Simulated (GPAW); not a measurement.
Consider AgRhO2 (R-3m).

```xyz
4
Lattice="1.5592 0.9002 6.3331 -1.5592 0.9002 6.3331 0.0000 -1.8004 6.3331" Properties=species:S:1:pos:R:3 pbc="T T T"
Ag    0.0000    0.0000    0.0000
Rh    0.0000    0.0000    9.4997
O     0.0000    0.0000    2.1474
O     0.0000    0.0000   16.8520
```

Absorber: atom 3, with 3 Rh at 2.07 Å and 1 Ag at 2.15 Å (distorted tetrahedral, site symmetry 3m). Method: GPAW, LDA, excited-electron core hole (neutral cell), 28-atom cell with 7.9 Å between holes, 3×3×3 k points, dipole transitions, Gaussian full width 0.9 eV up to 4 eV, rising linearly to 3.5 eV at 25 eV.

Question: Where do the maxima of the O K edge fall?

Main maxima up to 24 eV above the zero (height): 1.0 eV (3.54), 9.8 eV (1.93) and 17.2 eV (0.74). A K edge sees empty p states; the first features are O p mixed into the empty d states of the Rh neighbours, and the broad ones above probably into the cations' higher empty bands. The total-energy difference is 534.52 eV. One term is added: -8.83 eV, since the hole is spin-paired here and a spin-polarised one costs that much less in the free atom (computed apart). The photon energy is then 525.69 eV. The functional leaves an error in such absolute values: in the free atom LDA prices this hole 4.1 eV below PBE (computed apart), and PBE is itself good to a few eV.

The O K spectrum (energy from the lowest empty level; intensity scaled to a mean of 1 over the first 20 eV; polarised curves are means over the symmetry-equivalent atoms):

```csv
E (eV),isotropic,ε ⊥ c,ε ∥ c
-2.00,0.00,0.00,0.00
-1.25,0.00,0.00,0.00
-0.50,0.17,0.17,0.18
0.25,1.83,1.58,2.34
1.00,3.54,3.92,2.78
1.75,1.93,1.99,1.80
2.50,0.59,0.36,1.06
3.25,0.09,0.07,0.11
4.00,0.08,0.06,0.12
4.75,0.44,0.25,0.82
5.50,0.55,0.38,0.88
6.25,0.65,0.61,0.75
7.00,0.96,0.92,1.05
7.75,1.11,1.09,1.15
8.50,1.38,1.48,1.19
9.25,1.77,1.96,1.40
10.00,1.91,2.14,1.46
10.75,1.51,1.64,1.26
11.50,1.11,1.17,0.99
12.25,0.97,0.99,0.95
13.00,0.86,0.80,0.98
13.75,0.68,0.57,0.90
14.50,0.57,0.43,0.85
15.25,0.59,0.43,0.92
16.00,0.66,0.52,0.95
16.75,0.73,0.65,0.88
17.50,0.73,0.72,0.76
18.25,0.66,0.68,0.62
19.00,0.55,0.58,0.48
19.75,0.46,0.50,0.39
20.50,0.43,0.46,0.37
21.25,0.47,0.48,0.45
22.00,0.56,0.55,0.59
22.75,0.66,0.64,0.71
23.50,0.74,0.72,0.78
24.25,0.81,0.80,0.82
25.00,0.87,0.89,0.84
25.75,0.92,0.96,0.85
26.50,0.94,1.00,0.83
27.25,0.94,1.00,0.81
28.00,0.93,1.01,0.78
28.75,0.94,1.03,0.75
29.50,0.98,1.11,0.73
30.25,1.06,1.23,0.72
31.00,1.15,1.36,0.73
31.75,1.20,1.42,0.78
```

The unit cell's mesh shows no gap over 0.35 eV. That is right for a metallic compound; for a small-gap or correlated insulator it would be the fault of the functional or of the assumed magnetic order, and the hole would be screened too well. The mesh is coarse (0.31 Å⁻¹ between points), so small maxima may be mesh ripples. The structure is a computed Materials Project entry and may be a hypothetical form.

Run times and hardware (GPAW, LDA, AgRhO2, cutoff 500 eV), all on 4 MPI ranks of Intel Xeon 6975P-C (Granite Rapids), shared host:

| run | atoms | k-mesh | spectrum's k-mesh | empty bands | core hole | wall time |
| --- | --- | --- | --- | --- | --- | --- |
| SCF | 4 | 9×9×9 | – | – | – | 68 s |
| core-level spectrum | 28 | 3×3×3 | 3×3×3 | 259 | XCH | 7.6 min |

[Banner, clock and machine lines of the logs are left out without a mark of their own.]

[Logs are printed without paths, hosts, clocks, repeated set-up lines and the standing remarks that a program may print on its own settings, such as how far it seeks lower states.]

[Hosts, paths, dates, database ids (printed as entryN), source tags and the programs' standing remarks are cut or masked in the printed files.]

[Lists of maxima count a maximum above −3 eV only where it reaches 4 % of the highest in the window and stands out from its surroundings by 2 % of it (1.5 % where it reaches 55 %); shoulders and weaker maxima are passed over, and of the rest the first, up to two pre-edge ones and the few strongest are named.]
